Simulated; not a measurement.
# The self-interstitial Si_i (6-fold void) in SiO2 (P3_221) at charge +3

Aim: the structure, spin and electronic states of Si_i (6-fold void) in SiO2 (P3_221) with charge +3. The model is a cell of 72 host atoms with 1 Si put in.

Method: plane-wave PAW DFT, PBEsol, HSE06 and PBE0; relaxation and single points of a defect supercell at fixed charge in a uniform background.

This is a report of a sequence of runs, with most program output left out.

### 1. The starting structure

The cell holds 73 atoms: 25 Si and 48 O. Its edges and angles: a = 9.896 Å, b = 9.896 Å, c = 10.882 Å, α = 90.0°, β = 90.0°, γ = 120.0°. It derives from SiO2 (space group P3_221). Nearest the centre at fractional (0.463, 0.174, 0.405): Si73 at 0.00 Å, O9 at 2.18 Å, Si3 at 2.19 Å, O17 at 2.19 Å, O40 at 2.19 Å, O23 at 2.19 Å, O7 at 2.37 Å, O43 at 2.63 Å. The cell carries charge +3.

Coordinates:

The host's dielectric constants go in as inputs: (2.49, 2.49, 2.52) for the electrons alone, (4.63, 4.63, 4.85) with the ions, from a response run on this crystal (DFPT, PBEsol) at that run's own cell.

The cell's shortest repeat is 9.9 Å.

The run is spin-polarised, with the moment locked to 1 μB.

### 2. Geometry, PBEsol

Each atom starts 0.05 Å or so off its site in a random direction. Forces are taken at one point at (¼, ¼, ¼). The cell holds 3 electrons fewer than the neutral one, with a uniform background that keeps it neutral on the whole. The electron count is odd, so at least one spin is unpaired; this run locks the moment at 1 μB.

A first try with fixed occupations did not converge (124 cycles in all, 94 s). This run has a Fermi–Dirac width of 0.01 eV.

qp3_M1.relax_smeared/input.yaml reads:

```yaml
crystal:
  lattice:
    - [4.94823701, 0.0, 0.0]
    - [-2.4741185, 4.28529895, 0.0]
    - [0.0, 0.0, 5.44124108]
  atoms:
    - { symbol: Si, position: [0.0, 0.470263, 0.333333] }
    - { symbol: Si, position: [0.529737, 0.529737, 0.0] }
    - { symbol: Si, position: [0.470263, 0.0, 0.666667] }
    - { symbol: O, position: [0.145358, 0.732865, 0.547981] }
    - { symbol: O, position: [0.587508, 0.854642, 0.881314] }
    - { symbol: O, position: [0.267135, 0.412492, 0.214648] }
    - { symbol: O, position: [0.412492, 0.267135, 0.785352] }
    - { symbol: O, position: [0.854642, 0.587508, 0.118686] }
    - { symbol: O, position: [0.732865, 0.145358, 0.452019] }
  supercell: [2, 2, 2]
  defects:
    - { interstitial: { symbol: Si, position: [0.462931, 0.173328, 0.405135] } }
total_charge: 3
basis:
  ecutwfc: 420
  xc_grid: 2
hamiltonian:
  xc: pbesol
  pseudopotentials: { kind: paw, paw: { folder: soft_1 }, xc_functional: pbe }
kpoints:
  mp_grid: { grid: [1, 1, 1], shift: [0.25, 0.25, 0.25] }
magnetization:
  spin_polarized: true
  initial_magnetization: 1
  spin_locking: { lock_magnetization: hard }
scf:
  occupations: { method: fermi_dirac, width: 0.01 }
  max_iter: 100
output:
  forces: true
  charged_corrections:
    epsilon: [2.49, 2.49, 2.52]
    static_epsilon: [4.63, 4.63, 4.85]
    defect_position: [0.463281, 0.173531, 0.405135]
relax:
  f_tol: 0.02
  max_steps: 60
  random_displacement: { amplitude: 0.05, seed: 8658 }
checkpoint:
  write: "../qp3_M1.relax_smeared.run"
  compress: false
  write_wavefunctions: true
  write_every: 100000
```

Started as:

```sh
$ dft run input.yaml --threads 8 --pin off --max-ram 18841MiB --backend cpu --events-out ev --progress --plain --runs-dir out
```

Run time: 4.5 min. Hardware: 8 threads of Arm Neoverse V2, shared host; peak memory 2.7 GiB.

Relaxation path:

```
step  energy less that of the first step (eV)  largest force component (eV/Å)
   1                                   0.0000                          5.7178
   2                                  -2.5908                          3.5992
   3                                  -4.6035                          1.3169
   4                                  -5.4022                          1.2181
   5                                  -5.6937                          0.6793
   6                                  -5.9693                          0.5091
   7                                  -6.1204                          0.5422
   8                                  -6.1549                          0.2517
   9                                  -6.2175                          0.3791
  10                                  -6.2467                          0.3013
  11                                  -6.1573                          1.3033
  12                                  -6.2621                          0.2697
  13                                  -6.2659                          0.1996
  14                                  -6.2744                          0.0916
  15                                  -6.2751                          0.0969
  16                                  -6.2757                          0.0470
  17                                  -6.2756                          0.0437
  18                                  -6.2757                          0.0469
  19                                  -6.2756                          0.0440
  20                                  -6.2763                          0.0224
  21                                  -6.2763                          0.0145
```

Relaxation steps 11, 17, 19 were tried and not accepted.

The atoms that moved most (Å, from the sites as typed, ahead of the random displacement, the mean shift of all atoms taken out):

```
atom      dx      dy      dz  length
Si73   0.603  -0.408  -0.114   0.737
 O40   0.295  -0.217   0.174   0.405
  O9   0.224   0.071   0.278   0.364
  O8  -0.193   0.072   0.251   0.325
 O43  -0.271  -0.123   0.072   0.306
 O53   0.134  -0.235  -0.054   0.275
 O23   0.205   0.103  -0.084   0.244
 O45  -0.194   0.126   0.045   0.236
```

The largest force component ends at 0.0145 eV/Å, within the tolerance of 0.02 eV/Å. The energy fell by 6.28 eV, counted from the randomly displaced start.

Neighbours of Si73 at the end:

```
atom  distance (Å)
 O43         1.732
  O9         1.809
 O23         1.859
 O40         2.177
 Si3         2.522
 O17         2.646
 O51         2.653
Si47         2.714
```

Among the atoms that came to bonding distance: O43–Si73 1.73 Å (from 2.63).

### 3. Relaxation, HSE06

A change of functional changes the forces, most of all where a carrier localises, so the structure is relaxed again under HSE06.

The sampling is now the zone centre alone.

qp3_M1.hrelax/input.yaml reads:

```yaml
crystal:
  checkpoint: "../qp3_M1.relax_smeared.run"
  host: checkpoint
total_charge: 3
basis:
  ecutwfc: 420
  xc_grid: 2
hamiltonian:
  xc: hse06
  pseudopotentials: { kind: paw, paw: { folder: soft_1 } }
kpoints:
  mp_grid: { grid: [1, 1, 1] }
magnetization:
  spin_polarized: true
  initial_magnetization: 1
  spin_locking: { lock_magnetization: hard }
scf:
  occupations: { method: fermi_dirac, width: 0.01 }
  max_iter: 100
output:
  forces: true
  charged_corrections:
    epsilon: [2.49, 2.49, 2.52]
    static_epsilon: [4.63, 4.63, 4.85]
    defect_position: [0.463281, 0.173531, 0.405135]
relax:
  f_tol: 0.03
  max_steps: 40
  escape_saddle: false
checkpoint:
  read: "../qp3_M1.relax_smeared.run"
  write: "../qp3_M1.hrelax.run"
  compress: false
  write_wavefunctions: true
  write_every: 100000
```

It took 12 min on 8 threads; peak memory 2.6 GiB.

The steps of the relaxation:

```
step  energy less that of the first step (eV)  largest force component (eV/Å)
   1                                   0.0000                          0.4135
   2                                  -0.0767                          0.3313
   3                                  -0.1579                          0.7371
   4                                  -0.2259                          0.4604
   5                                  -0.2147                          0.6440
   6                                  -0.2838                          0.2500
   7                                  -0.2877                          0.2013
   8                                  -0.2920                          0.0541
   9                                  -0.2938                          0.0252
```

Relaxation step 5 was tried and not accepted.

The atoms that moved most (Å):

```
atom      dx      dy      dz  length
 O40  -0.207   0.281  -0.156   0.382
Si73   0.071  -0.222   0.065   0.242
  O8  -0.003  -0.161  -0.064   0.173
 O41  -0.116  -0.066  -0.079   0.155
 O22   0.038   0.107  -0.088   0.144
 O63   0.063   0.094   0.065   0.130
  O9   0.052   0.071   0.083   0.121
 O42   0.013   0.067   0.093   0.116
```

The largest force component ends at 0.0252 eV/Å, within the tolerance of 0.03 eV/Å. The energy fell by 0.29 eV.

Neighbours of Si73 at the end:

```
atom  distance (Å)
 O43         1.678
 O23         1.732
  O9         1.763
 Si3         2.484
 O51         2.580
Si47         2.704
 O40         2.753
 O17         2.853
```

### 4. Single point

This run also reports how far each state near the gap is spread, and the spin density at the nuclei.

qp3_M1.hyb/input.yaml reads:

```yaml
crystal:
  checkpoint: "../qp3_M1.hrelax.run"
  host: checkpoint
total_charge: 3
basis:
  ecutwfc: 420
  xc_grid: 2
hamiltonian:
  xc: hse06
  pseudopotentials: { kind: paw, paw: { folder: soft_1 } }
kpoints:
  mp_grid: { grid: [1, 1, 1] }
magnetization:
  spin_polarized: true
  initial_magnetization: 1
  spin_locking: { lock_magnetization: hard }
scf:
  occupations: { method: fermi_dirac, width: 0.01 }
  max_iter: 100
output:
  forces: true
  charged_corrections:
    epsilon: [2.49, 2.49, 2.52]
    static_epsilon: [4.63, 4.63, 4.85]
    defect_position: [0.463281, 0.173531, 0.405135]
  eigenvalues: true
  eigenstates: { localisation: true }
  populations: true
  efg: {}
  write_density: true
  write_potential: true
  volumetric_format: npy
checkpoint:
  read: "../qp3_M1.hrelax.run"
  write: "../qp3_M1.hyb.run"
  compress: false
  write_wavefunctions: false
  write_every: 100000
```

Wall time 78 s (8 threads); peak memory 2.6 GiB.

From eigenstates.tsv, first k-point; energies on the run's zero. The participation number counts the atoms that a state is spread over, of 73; bands count from 0.

```
spin  band  energy (eV)  occupation  participation  largest share on  share
down   186        1.214        1.00           25.3               O26   0.09
down   187        1.247        1.00           30.3               O67   0.06
down   188        1.371        1.00           17.5               O34   0.11
down   189        1.388        1.00           22.7               O67   0.10
down   190        1.409        1.00           23.3               O31   0.08
down   191        1.462        1.00           17.0               O32   0.10
down   192        5.851        0.00            3.7              Si73   0.49
down   193        8.597        0.00           14.2              Si73   0.21
down   194        9.479        0.00            7.6              Si73   0.32
down   195        9.634        0.00           19.2              Si73   0.19
down   196       10.065        0.00           22.2               Si3   0.10
  up   187        1.246        1.00           30.2               O67   0.06
  up   188        1.369        1.00           17.6               O34   0.11
  up   189        1.387        1.00           22.5               O67   0.10
  up   190        1.407        1.00           23.2               O31   0.08
  up   191        1.461        1.00           16.9               O32   0.10
  up   192        2.853        1.00            3.7              Si73   0.49
  up   193        8.352        0.00           13.1              Si73   0.22
  up   194        8.823        0.00            5.2              Si73   0.40
  up   195        9.447        0.00           15.2              Si73   0.21
  up   196        9.827        0.00           21.8              Si73   0.14
  up   197       10.555        0.00           12.8               Si3   0.17
```

Under HSE06 at the zone centre alone, the highest filled state is spin up, spread over 4 of 73 atoms, and the lowest empty one, 3.00 eV above it, is spin down, spread over 4 of 73 atoms.

Löwdin populations of the atoms near the centre, and their excess over far atoms of the same element, which can also hold differences between inequivalent host sites (the log counts sites from 0):

```
atom  distance from the centre (Å)  electrons  excess
Si73                          0.92      2.566   0.384
  O9                          1.75      6.687  -0.087
 O23                          2.09      6.691  -0.084
 O17                          2.15      6.768  -0.007
 O40                          2.23      6.767  -0.007
 Si3                          2.30      2.177  -0.006
 O43                          2.40      6.684  -0.090
  O7                          2.41      6.748  -0.026
```

The largest moments in the atoms' spheres: Si73 0.14, O43 0.05, O9 0.05, O51 0.05, O23 0.05, O17 0.04 μB.

Isotropic hyperfine couplings from the contact spin densities (Fermi contact term with core polarisation, no dipolar part), the largest:

```
atom  isotope  distance from the centre (Å)  contact spin density (e/Å³)  A (MHz)
Si73     29Si                          0.92                         15.0  -1977.5
 O43      17O                          2.40                         1.01    -90.9
 O23      17O                          2.09                        0.782    -70.2
  O9      17O                          1.75                        0.495    -44.4
 O17      17O                          2.15                        0.350    -31.4
 O51      17O                          2.67                        0.336    -30.2
Si39     29Si                          3.96                        0.137    -18.1
 O40      17O                          2.23                        0.173    -15.6
Si47     29Si                          2.95                      -0.0432      5.7
Si29     29Si                          3.76                       0.0332     -4.4
```

Spin density in the ab plane at fractional z = 0.405, through the centre, with atoms of O and Si within 0.45 Å of it.

Ten even steps from '_' (0.00 e/Å³) to '@' (0.30 e/Å³), each cell a mean:
```
__________________....__________________________________
________________________________________________________
________________..______________________________________
________________________________________________________
________________________________________________________
________________________________________________________
________________________________________________________
________________________________________________________
________________________________________________________
________________________________________________________
________________________________________________________
________________________________________________________
________________________________________________________
________________________________________________________
________________________________________________________
________________________________________________________
________________________________________________________
____________________________..::::..____________________
________________________..--**##++::____________________
______________________..==%%@@%%==..____________________
______________________::++**==::__..++::________________
____________________..::::....____--==....______________
________________________________________________________
________________________________________________________
```
Columns run along a (9.9 Å), rows up along b (9.9 Å). Atoms in or near the plane, at fractional coordinates: O at (0.29, 0.42), O at (0.20, 0.12), O at (0.32, 0.93), O at (0.21, 0.64), O at (0.80, 0.42), O at (0.67, 0.11), O at (0.79, 0.93), O at (0.72, 0.64), Si at (0.49, 0.10).

[end of part 1 of 2]

[Logs are printed without paths, hosts, clocks, repeated set-up lines and the standing remarks that a program may print on its own settings, such as how far it seeks lower states.]

[Hosts, paths, dates, database ids (printed as entryN), source tags and the programs' standing remarks are cut or masked in the printed files.]

[A defect's name tells the site on which it was built; relaxed atoms can leave that site.]

[For some hosts the program warned that the k-mesh of the response run may be too coarse for force constants and the static dielectric constant; such warnings are not shown here.]
